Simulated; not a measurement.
## The AlAs/GaAs superlattice along [001]: levels across the interface

How do the two sides of the AlAs/GaAs superlattice along [001] line up?

Calculated with an electronic-structure code; DFT, LDA, plane-wave PAW, default files, scalar-relativistic.

Report form: the programs' logs are mostly left out.

## (1) Set-up

The cell holds 16 atoms: 4 Al, 8 As and 4 Ga. Its edges and angles: a = 4.003 Å, b = 4.003 Å, c = 22.268 Å, α = 90.0°, β = 90.0°, γ = 90.0°. It derives from AlAs and GaAs. How the cell was made: superlattice; lower half AlAs; upper half GaAs; 8 atomic planes a side; in-plane lattice 5.6608 Å as the cubic edge. The structure's axis is c.

## (2) Layer-resolved bands, DOS and potential

The main run: states along the in-plane path, weighed by the side they lie on, with the projected DOS and the planar potential.

The input, input.yaml:

```yaml
crystal:
  lattice:
    - [4.0027900669, 0.0, 0.0]
    - [0.0, 4.0027900669, 0.0]
    - [0.0, 0.0, 22.267585732]
  atoms:
    - { symbol: Al, position: [0.0, 0.0, -0.0004810363] }
    - { symbol: As, position: [0.5, 0.0, 0.0622639821] }
    - { symbol: Al, position: [0.5, 0.5, 0.125044708] }
    - { symbol: As, position: [0.0, 0.5, 0.1878292955] }
    - { symbol: Al, position: [0.0, 0.0, 0.2506135877] }
    - { symbol: As, position: [0.5, 0.0, 0.3133920901] }
    - { symbol: Al, position: [0.5, 0.5, 0.376135444] }
    - { symbol: As, position: [0.0, 0.5, 0.438684633] }
    - { symbol: Ga, position: [0.0, 0.0, 0.501160595] }
    - { symbol: As, position: [0.5, 0.0, 0.5634078211] }
    - { symbol: Ga, position: [0.5, 0.5, 0.6256064033] }
    - { symbol: As, position: [0.0, 0.5, 0.6878309605] }
    - { symbol: Ga, position: [0.0, 0.0, 0.7500561613] }
    - { symbol: As, position: [0.5, 0.0, 0.8122549562] }
    - { symbol: Ga, position: [0.5, 0.5, 0.8745013058] }
    - { symbol: As, position: [0.0, 0.5, 0.936973846] }
kpoints:
  mp_grid: { grid: [6, 6, 2] }
scf:
  occupations: { method: fermi_dirac, width: 0.02 }
  n_extra_bands: 19
hamiltonian:
  xc: lda
  pseudopotentials: { kind: paw }
output:
  forces: true
  stress: true
  write_potential: true
  volumetric_format: []
  dos:
    projected: true
    de: 0.05
    e_range: [-30, 12]
    nscf_kmesh: { grid: [10, 10, 2] }
    method: { smearing: { sigma: 0.1, scheme: gaussian } }
  eigenstates:
    kpoints:
      - [0.5, 0.5, 0.0]
      - [0.46428571, 0.46428571, 0.0]
      - [0.42857143, 0.42857143, 0.0]
      - [0.39285714, 0.39285714, 0.0]
      - [0.35714286, 0.35714286, 0.0]
      - [0.32142857, 0.32142857, 0.0]
      # [... 26 more points ...]
      - [0.5, 0.4, 0.0]
      - [0.5, 0.45, 0.0]
    e_range: [-8.0, 6.0]
    unfold:
      supercell_matrix: [[1, 0, 0], [0, 1, 0], [0, 0, 1]]
      layers: { axis: 3, edges: [0.12775, 0.31033, 0.62791, 0.81033] }
```

Command:

```console
$ dft run input.yaml --threads 2 --pin off --max-ram 8192MiB --backend cpu --events-out ev --progress --plain --runs-dir out
```

Elapsed: 4.2 min, on 2 threads of Intel Xeon at 2.80GHz (Skylake/Cascade Lake), shared host; peak memory 1.4 GiB.

This step gave:

```
free energy                                    : -55075.0724 eV
Fermi energy                                   : 7.744 eV
symmetry operations                            : 8
pressure                                       : -0.5120 GPa
gap on the k-mesh                              : 0.9933 eV
zero of energy                                 : valence-band maximum
share of occupied states in no projected shell : 0.0033 of the occupied states in the window
```

A(k,E), total over k along the path and E. Zero: valence-band maximum.

Values in eV⁻¹, 12 rows by 16 columns, each cell a mean:
```
 1.7  3.5  4.0  6.1  8.5  5.5  5.7  6.0  4.2  1.0  1.0  2.1  5.3  4.1  4.2  1.7
 5.8  4.5  5.7  3.9  5.5  6.7  4.7  5.2  3.8  3.5  4.1  4.9  5.2  4.7  2.8  5.7
 3.7  4.2  2.0  0.8  0.4  4.0  5.4  5.1  4.7  4.3  3.3  2.2  1.2  2.6  5.2  3.8
 1.4  0.5  0.2  0.2  0.2  0.6  2.3  1.2  0.4  0.4  0.6  0.7  0.2  0.2  0.4  1.3
 0.2  0.2  0.2  0.3  1.8  3.7  3.9  3.9  3.1  1.6  0.6  0.5  0.3  0.2  0.2  0.2
 0.2  0.3  1.3  4.6  5.0  4.8  4.3  4.2  4.8  7.2  9.0  8.7  4.0  0.8  0.3  0.2
 2.6  5.6  7.0  4.9  4.3  5.8  8.4  7.4  5.7  4.5  3.7  4.8  7.4  7.0  5.3  2.6
11.3  6.7  4.1  4.1  6.5  5.1  2.8  3.9  4.1  2.6  2.3  2.2  4.6  7.6  8.2 11.4
 2.4  3.8  4.2  4.8  2.3  2.0  2.0  2.0  2.2  2.5  1.3  0.4  0.4  1.0  2.6  2.3
 0.7  1.6  3.2  2.8  2.2  1.1  1.1  1.1  2.0  2.2  2.2  2.1  2.1  1.9  1.0  0.7
 3.8  3.8  3.2  2.3  1.9  1.6  1.4  1.5  2.0  3.2  4.0  4.2  4.4  4.5  4.0  3.8
 3.7  2.9  1.5  0.9  0.7  0.7  0.7  0.7  0.7  1.0  1.6  1.9  1.7  1.8  3.3  3.7
```
Columns: k along the path (Å⁻¹) from 0 to 2.68; rows upwards: E (eV) from -7.20 to 4.11.

A(k,E), AlAs middle over k along the path and E. Zero: valence-band maximum.

Ten even steps from '_' (0.01 eV⁻¹) to '@' (2.42 eV⁻¹), each cell a mean:
```
____--::..::--==**%%**++--==--==++**++....____....--##++==::..++..____
..--::--==--::******##====++++++--::..______....__..--::::==..__==--..
==::::::--++**::..--==**==------====--::....::--======++==::::____::==
======------__....__::--====--====::::--++++==----::..::==++--========
::::----::....________::::------::::--::::....______..____..==++::::::
----::....______________::------::..__________....______________------
____________________________..________________________________________
____________________________..________________________________________
____________________..::--::::::::::....______________________________
________________::----::--++++++==========----::::..__________________
____________--====--==**==::::..::::::==++##%%%%@@@@**--..____________
______..--##++::::--::::--**####==++====++==----::::********--________
==++**%%**----==----++++##********--==::......::======**----**@@##++==
@@@@%%++==--....--====**--::..::--++::--::::::..____..--%%**--==++%%@@
++++--::::--==++++**==______..____..==..::____............--**++++**++
....::====----==--..__..::::::::::__..--..::..________________..::....
__________::::::__..::..__________::::__::__::________________________
______..----::::--::________________..--..::..::--------::....________
++**##%%++====--::::::::::::::::::::::::++++++**====++**##%%@@@@%%**++
==--::..__________________________________..::::--::::....____..::--==
______________________________________________________________________
______________________________________________________________________
```
Columns: k along the path (Å⁻¹) from 0 to 2.68; rows upwards: E (eV) from -7.20 to 4.11.

A(k,E), GaAs middle over k along the path and E. Zero: valence-band maximum.

Values in eV⁻¹, 12 rows by 16 columns, each cell a mean:
```
0.31 0.67 0.73 0.94 1.37 0.90 0.96 1.08 0.80 0.15 0.11 0.21 0.78 0.76 0.81 0.32
1.11 0.86 1.04 0.79 1.18 1.32 0.83 0.88 0.47 0.38 0.47 0.62 0.87 0.92 0.56 1.09
0.66 0.68 0.32 0.15 0.08 0.80 1.18 1.08 0.94 0.88 0.67 0.48 0.27 0.40 0.86 0.66
0.16 0.08 0.04 0.03 0.04 0.10 0.37 0.18 0.08 0.08 0.13 0.15 0.04 0.03 0.05 0.16
0.03 0.03 0.03 0.07 0.43 0.83 0.92 0.89 0.72 0.38 0.13 0.09 0.05 0.03 0.03 0.03
0.04 0.05 0.27 0.89 0.86 0.75 0.64 0.60 0.75 1.24 1.63 1.59 0.79 0.17 0.05 0.04
0.45 1.02 1.26 0.84 0.71 0.97 1.38 1.23 0.95 0.73 0.59 0.77 1.19 1.28 0.95 0.44
2.11 1.22 0.74 0.70 1.16 0.95 0.59 0.77 0.74 0.44 0.39 0.37 0.80 1.26 1.45 2.12
0.40 0.69 0.73 0.80 0.42 0.34 0.34 0.35 0.40 0.42 0.20 0.06 0.07 0.18 0.49 0.38
0.05 0.07 0.28 0.41 0.32 0.15 0.15 0.15 0.30 0.36 0.28 0.18 0.14 0.08 0.05 0.05
0.12 0.47 0.66 0.46 0.38 0.31 0.26 0.30 0.41 0.60 0.72 0.83 0.90 0.87 0.31 0.12
1.31 0.97 0.55 0.36 0.26 0.24 0.23 0.24 0.27 0.40 0.63 0.66 0.60 0.67 1.20 1.32
```
Columns: k along the path (Å⁻¹) from 0 to 2.68; rows upwards: E (eV) from -7.20 to 4.11.

Peaks of A(k,E) at the labelled points: for each region the eleven nearest the zero at most, each over 6 % of that point's highest, less those above the energy where the solved bands run out; weight and spread sum the levels within three half widths or 0.3 eV, so near peaks share levels. Peaks of the spectral function, the first 40 of 81 rows:

| point | weight on | E (eV) | A (1/eV) | weight near the peak | rms spread of levels (eV) |
| --- | --- | --- | --- | --- | --- |
| M | total | -5.56 | 7.983 | 4 | 0.094 |
| M | total | -3.5 | 8.191 | 4 | 0.138 |
| M | total | -3 | 20.45 | 10 | 0.118 |
| M | total | -2.5 | 14.05 | 4 | 0.004 |
| M | total | 1.24 | 6.562 | 2 | 0.015 |
| M | total | 1.84 | 7.027 | 2 | 0 |
| M | total | 2.44 | 11.6 | 4 | 0.043 |
| M | total | 3.04 | 12.98 | 4 | 0.011 |
| M | AlAs middle | -5.56 | 2.573 | 1.446 | 0.092 |
| M | AlAs middle | -3.5 | 1.661 | 0.698 | 0.134 |
| M | AlAs middle | -2.94 | 3.698 | 1.705 | 0.112 |
| M | AlAs middle | -2.5 | 2.733 | 0.784 | 0.003 |
| M | AlAs middle | 1.24 | 1.697 | 0.529 | 0.015 |
| M | AlAs middle | 1.84 | 1.121 | 0.312 | 0 |
| M | AlAs middle | 2.44 | 1.972 | 0.657 | 0.039 |
| M | AlAs middle | 3.04 | 2.495 | 0.767 | 0.011 |
| M | GaAs middle | -3.5 | 1.336 | 0.776 | 0.134 |
| M | GaAs middle | -3.2 | 2.408 | 1.957 | 0.121 |
| M | GaAs middle | -3 | 3.921 | 1.957 | 0.121 |
| M | GaAs middle | -2.5 | 2.377 | 0.671 | 0.003 |
| M | GaAs middle | 1.26 | 0.738 | 0.216 | 0.014 |
| M | GaAs middle | 1.84 | 1.392 | 0.404 | 0 |
| M | GaAs middle | 2.46 | 2.39 | 0.786 | 0.034 |
| M | GaAs middle | 3.02 | 2.346 | 0.72 | 0.011 |
| Γ | total | -2.6 | 8.467 | 6 | 0.121 |
| Γ | total | -2.36 | 14.14 | 6 | 0.121 |
| Γ | total | -1.68 | 17.15 | 6 | 0.042 |
| Γ | total | -0.72 | 12.09 | 4 | 0.032 |
| Γ | total | -0.02 | 9.62 | 3 | 0.021 |
| Γ | total | 1.14 | 5.486 | 3 | 0.146 |
| Γ | total | 1.38 | 6.006 | 3 | 0.138 |
| Γ | total | 1.44 | 5.955 | 3 | 0.158 |
| Γ | total | 1.74 | 5.194 | 4 | 0.212 |
| Γ | total | 1.98 | 7.777 | 3 | 0.12 |
| Γ | total | 2.3 | 7.148 | 2 | 0.026 |
| Γ | AlAs middle | -2.36 | 3.026 | 1.109 | 0.103 |
| Γ | AlAs middle | -1.68 | 3.386 | 1.178 | 0.04 |
| Γ | AlAs middle | -0.74 | 2.747 | 0.872 | 0.023 |
| Γ | AlAs middle | -0.02 | 1.02 | 0.303 | 0.022 |
| Γ | AlAs middle | 1.14 | 1.464 | 0.574 | 0.1 |

The DOS has structure finer than the step of the table below, so its rows give means over 1 eV, whole bins alone (the curve runs from -16.7 to 3.92 eV). Peaks (eV: height): total -14.7: 147; As 4p -5.5: 6.02, -3.5: 6.49, -2.4: 8.86, -1.6: 8.90; As 4s -10.6: 9.05, 2.5: 1.47; Ga 4p -3.5: 1.85, -2.4: 2.13, -2.1: 1.98, 2.5: 2.18; Al 3p -10.6: 1.81, -2.4: 2.09, 2.5: 2.56, 3.0: 2.22.

The DOS by E, zero at the valence-band maximum; means over each step; 7 of 8 lines; values in states/eV/cell:

| E (eV) | total | As 4p | As 4s | Ga 4p | Al 3p | Ga 4s | Al 3s |
| --- | --- | --- | --- | --- | --- | --- | --- |
| -16 | 0 | 0 | 0 | 0 | 0 | 0 | 0 |
| -15 | 39.3 | 0.132 | 0.246 | 0.0413 | 0.00593 | 0.0101 | 0.00172 |
| -14 | 0.683 | 0.00138 | 1.1e-4 | 1.0e-4 | 2.2e-5 | 1.1e-5 | 0 |
| -13 | 0.103 | 0.00141 | 0.0573 | 0.00467 | 0.00175 | 0.0328 | 0.00377 |
| -12 | 2.69 | 0.0836 | 1.47 | 0.255 | 0.189 | 0.387 | 0.263 |
| -11 | 9.07 | 0.218 | 5.65 | 0.887 | 1.10 | 0.560 | 0.479 |
| -10 | 4.14 | 0.0333 | 2.87 | 0.550 | 0.459 | 0.0760 | 0.0515 |
| -9 | 0 | 0 | 0 | 0 | 0 | 0 | 0 |
| -8 | 0 | 0 | 0 | 0 | 0 | 0 | 0 |
| -7 | 0.869 | 0.377 | 0.0198 | 0.0271 | 0.00642 | 0.428 | 0.00416 |
| -6 | 6.83 | 3.17 | 0.321 | 0.368 | 0.226 | 2.00 | 0.696 |
| -5 | 5.27 | 2.75 | 0.392 | 0.150 | 0.319 | 0.368 | 1.26 |
| -4 | 4.25 | 2.41 | 0.255 | 0.567 | 0.529 | 0.201 | 0.254 |
| -3 | 9.58 | 5.75 | 0.238 | 1.57 | 1.43 | 0.238 | 0.278 |
| -2 | 12.3 | 8.12 | 0.150 | 1.81 | 1.77 | 0.161 | 0.178 |
| -1 | 7.88 | 5.80 | 0.0499 | 1.05 | 0.790 | 0.0519 | 0.0521 |
| 0 | 1.02 | 0.829 | 0.00335 | 0.115 | 0.0481 | 0.00260 | 0.00405 |
| 1 | 0.478 | 0.0445 | 0.0915 | 0.0738 | 0.145 | 0.0602 | 0.0210 |
| 2 | 6.67 | 1.35 | 0.861 | 1.13 | 1.24 | 0.949 | 0.476 |
| 3 | 9.98 | 2.30 | 1.01 | 1.50 | 1.85 | 0.890 | 1.21 |

Simulated valence spectra by photon energy, shown to 13 eV, since a deeper line would dwarf them at some energies; the 100 % can be that line's tail at the edge; this run's widths, added to any smearing of the DOS itself: Gaussian 0.45 eV, Lorentzian 0.1 eV plus 0.03 an eV of depth. Intensity against binding energy, zero at the valence-band maximum; values in % of the maximum within 13 eV:

| binding energy (eV) | 21.2 eV | 40.8 eV | 100 eV | 1486.7 eV | 5950 eV |
| --- | --- | --- | --- | --- | --- |
| -1 | 1.09 | 1.64 | 1.64 | 1.25 | 0.568 |
| 0 | 11.4 | 10.6 | 4.74 | 8.63 | 4.16 |
| 1 | 75.3 | 69.2 | 23.7 | 54.7 | 27.0 |
| 2 | 99.1 | 98.2 | 33.9 | 74.2 | 37.5 |
| 3 | 70.9 | 75.6 | 27.8 | 57.2 | 30.6 |
| 4 | 29.1 | 35.3 | 15.5 | 28.2 | 17.1 |
| 5 | 32.7 | 48.4 | 21.6 | 37.1 | 23.8 |
| 6 | 32.5 | 47.8 | 23.5 | 44.1 | 32.3 |
| 7 | 6.28 | 11.3 | 9.30 | 11.0 | 7.92 |
| 8 | 1.16 | 5.34 | 8.20 | 4.56 | 2.70 |
| 9 | 0.772 | 7.53 | 12.0 | 7.07 | 4.90 |
| 10 | 2.80 | 35.0 | 39.1 | 44.0 | 42.5 |
| 11 | 4.98 | 70.4 | 71.1 | 85.8 | 83.9 |
| 12 | - | 39.3 | 57.7 | 39.4 | 30.7 |

Maxima picked by a test of local sharpness, so broad peaks and shoulders can be missing; peaks within 0.45 eV of a curve's cut are left out. Valence peaks, by row:

| photon energy (eV) | binding energy (eV) | height (% of the maximum within 13 eV) | main shell | its share (%) |
| --- | --- | --- | --- | --- |
| 21.2 | 10.65 | 6.32 | Ga 4p | 45.95 |
| 21.2 | 5.451 | 47.56 | As 4p | 92.44 |
| 21.2 | 1.701 | 100 | As 4p | 93.41 |
| 40.8 | 14.75 | 1246 | Ga 3d | 99.71 |
| 40.8 | 10.65 | 78.97 | As 4s | 55.2 |
| 40.8 | 5.451 | 71.3 | As 4p | 47.33 |
| 40.8 | 2.251 | 100 | As 4p | 70.18 |
| 100 | 14.75 | 2995 | Ga 3d | 99.93 |
| 100 | 10.7 | 77.05 | As 4s | 45.6 |
| 100 | 6.251 | 24.28 | Ga 4s | 35.71 |
| 100 | 5.451 | 30.11 | Al 3s | 32.45 |
| 100 | 2.301 | 34.83 | As 4p | 50.81 |
| 1487 | 14.75 | 782.8 | Ga 3d | 99.36 |
| 1487 | 10.65 | 100 | As 4s | 81.14 |
| 1487 | 6.251 | 47.87 | As 4p | 43.19 |
| 1487 | 5.451 | 52.42 | As 4p | 56.47 |
| 1487 | 2.251 | 75.12 | As 4p | 81.93 |
| 5950 | 14.75 | 81.72 | Ga 3d | 94.04 |
| 5950 | 10.65 | 100 | As 4s | 92.1 |
| 5950 | 6.301 | 37.08 | Ga 4s | 56.94 |
| 5950 | 5.501 | 32.89 | As 4p | 43.78 |
| 5950 | 2.301 | 38.49 | As 4p | 77.79 |

The planar mean, electrostatic potential oscillates, so the rows of the table below give means over windows of 0.5 Å about each position, cut where the curve ends. Its first 14 maxima inside the range that stand out by 2 % of the span (Å: eV): 1.34: -0.205, 2.82: -1.37, 4.16: -0.189, 5.64: -1.38, 6.98: -0.179, 8.31: -1.38, 9.80: -0.120, 10.84: -2.14, 12.62: -0.131, 14.25: -2.17, 15.29: -0.0811, 16.48: -2.18, 18.11: -0.0835, 19.74: -2.14. Its first 14 minima: 0.74: -2.30, 2.08: -2.35, 3.41: -2.33, 4.90: -2.36, 6.23: -2.35, 7.72: -2.35, 9.06: -2.40, 10.54: -2.37, 11.73: -2.40, 13.36: -2.41, 14.55: -2.43, 16.03: -2.42, 17.37: -2.43, 18.85: -2.43.

From the valence-band maximum. Table of planar mean, electrostatic potential by z; means over each step:

| z (Å) | planar mean, electrostatic potential (eV) |
| --- | --- |
| 0.0 | -1.46 |
| 0.5 | -2.02 |
| 1.0 | -1.35 |
| 1.5 | -0.541 |
| 2.0 | -2.00 |
| 2.5 | -1.66 |
| 3.0 | -1.57 |
| 3.5 | -2.09 |
| 4.0 | -0.691 |
| 4.5 | -1.10 |
| 5.0 | -2.10 |
| 5.5 | -1.47 |
| 6.0 | -1.88 |
| 6.5 | -1.66 |
| 7.0 | -0.447 |
| 7.5 | -1.80 |
| 8.0 | -1.81 |
| 8.5 | -1.49 |
| 9.0 | -2.14 |
| 9.5 | -0.930 |
| 10.0 | -0.698 |
| 10.5 | -2.17 |
| 11.0 | -2.17 |
| 11.5 | -2.23 |
| 12.0 | -1.82 |
| 12.5 | -0.349 |
| 13.0 | -1.52 |
| 13.5 | -2.27 |
| 14.0 | -2.19 |
| 14.5 | -2.27 |
| 15.0 | -0.999 |
| 15.5 | -0.568 |
| 16.0 | -2.15 |
| 16.5 | -2.21 |
| 17.0 | -2.23 |
| 17.5 | -1.94 |
| 18.0 | -0.390 |
| 18.5 | -1.37 |
| 19.0 | -2.28 |
| 19.5 | -2.18 |
| 20.0 | -2.23 |
| 20.5 | -1.15 |
| 21.0 | -0.541 |
| 21.5 | -2.06 |
| 22.0 | -1.73 |

The intensity has structure finer than the step of the table below, so its rows give means over 1 eV, whole bins alone (the curve runs from -16.7 to 1.42 eV). Peaks (eV: height): Al K-beta -10.7: 52.8, -2.3: 100.0; Al K-beta, E along x -10.7: 53.3, -2.3: 100; Al K-beta, E along y -10.7: 53.3, -2.3: 100; Al K-beta, E along z -10.7: 51.8, -2.3: 99.1; Al L2,3 -11.1: 26.5, -5.4: 99.8.

Shapes are the site's partial DOS without matrix elements, which overweights lines from ligand s bands. The intensity by emission energy less the core level's binding energy, zero at the valence-band maximum; means over each step; 7 of 15 lines; values in % of the unpolarised maximum:

| emission energy less the core level's binding energy (eV) | Al K-beta | Al K-beta, E along x | Al K-beta, E along y | Al K-beta, E along z | Al L2,3 | As K-beta valence | As K-beta valence, E along x |
| --- | --- | --- | --- | --- | --- | --- | --- |
| -16 | 0.755 | 0.759 | 0.759 | 0.745 | 0.188 | 1.93 | 1.93 |
| -15 | 1.23 | 1.24 | 1.24 | 1.21 | 0.349 | 2.51 | 2.52 |
| -14 | 1.95 | 1.95 | 1.95 | 1.94 | 0.599 | 2.90 | 2.91 |
| -13 | 4.78 | 4.74 | 4.74 | 4.86 | 2.85 | 3.44 | 3.46 |
| -12 | 18.6 | 18.7 | 18.7 | 18.4 | 15.9 | 4.54 | 4.56 |
| -11 | 46.4 | 46.9 | 46.9 | 45.4 | 24.4 | 5.77 | 5.79 |
| -10 | 30.6 | 30.8 | 30.8 | 30.3 | 7.96 | 6.87 | 6.91 |
| -9 | 6.82 | 6.85 | 6.85 | 6.76 | 1.19 | 9.15 | 9.21 |
| -8 | 3.46 | 3.52 | 3.52 | 3.34 | 0.980 | 14.8 | 14.9 |
| -7 | 5.28 | 5.69 | 5.69 | 4.45 | 3.94 | 27.0 | 27.2 |
| -6 | 15.2 | 15.4 | 15.4 | 14.8 | 49.3 | 43.0 | 43.3 |
| -5 | 22.0 | 21.2 | 21.2 | 23.5 | 71.6 | 53.6 | 53.9 |
| -4 | 40.8 | 40.8 | 40.8 | 40.7 | 22.0 | 67.1 | 67.3 |
| -3 | 83.2 | 83.8 | 83.8 | 82.2 | 18.2 | 88.7 | 88.9 |
| -2 | 94.5 | 95.0 | 95.0 | 93.7 | 12.3 | 98.5 | 98.3 |
| -1 | 52.8 | 53.0 | 53.0 | 52.3 | 4.38 | 80.0 | 79.3 |
| 0 | 12.5 | 12.6 | 12.6 | 12.3 | 0.687 | 45.9 | 45.2 |

Sums over each group's atoms; left-over states aren't shared out by site. Site centres, by row:

| group | element | shell | occupied states | centre of occupied part (eV) | centre up to the window's top (eV) |
| --- | --- | --- | --- | --- | --- |
| AlAs middle | As | 4s | 1.464 | -10.18 | -8.146 |
| AlAs middle | As | 4p | 3.889 | -2.957 | -2.317 |
| AlAs middle | Al | 3s | 0.879 | -6.211 | -2.783 |
| AlAs middle | Al | 3p | 1.717 | -4.785 | -2.028 |
| GaAs middle | As | 4s | 1.465 | -10.15 | -8.059 |
| GaAs middle | As | 4p | 3.527 | -3.147 | -2.199 |
| GaAs middle | Ga | 4s | 1.13 | -6.873 | -3.88 |
| GaAs middle | Ga | 4p | 1.849 | -4.573 | -2.279 |
| GaAs middle | Ga | 3d | 9.986 | -14.66 | -14.65 |
| other atoms | Al | 3s | 2.644 | -6.184 | -2.847 |
| other atoms | Al | 3p | 5.157 | -4.766 | -2.036 |
| other atoms | As | 4s | 8.786 | -10.16 | -8.113 |
| other atoms | As | 4p | 22.25 | -3.042 | -2.265 |
| other atoms | Ga | 4s | 3.384 | -6.888 | -3.879 |
| other atoms | Ga | 4p | 5.538 | -4.586 | -2.274 |
| other atoms | Ga | 3d | 29.96 | -14.67 | -14.67 |

Window up to 3.9 eV. Shell moments, by row:

| element | shell | occupied states an atom | centre of occupied part (eV) | rms width of occupied part (eV) | centre up to the window's top (eV) | rms width up to the window's top (eV) |
| --- | --- | --- | --- | --- | --- | --- |
| Al | 3s | 0.8807 | -6.191 | 2.959 | -2.831 | 4.987 |
| Al | 3p | 1.719 | -4.77 | 3.741 | -2.034 | 4.712 |
| As | 4s | 1.464 | -10.16 | 2.372 | -8.11 | 5.18 |
| As | 4p | 3.709 | -3.043 | 2.06 | -2.263 | 2.778 |
| Ga | 4s | 1.129 | -6.884 | 2.8 | -3.879 | 4.987 |
| Ga | 4p | 1.847 | -4.582 | 3.756 | -2.275 | 4.639 |
| Ga | 3d | 9.986 | -14.67 | 0.7452 | -14.66 | 0.8354 |

(Part 1 of 2 ends here.)

[Logs are printed without paths, hosts, clocks, repeated set-up lines and the standing remarks that a program may print on its own settings, such as how far it seeks lower states.]

[Hosts, paths, dates, database ids (printed as entryN), source tags and the programs' standing remarks are cut or masked in the printed files.]

[Maps of the electrostatic potential energy from the program leave out the sawtooth potential of an applied field or a dipole correction, so their vacuum need not be flat; work functions include it.]
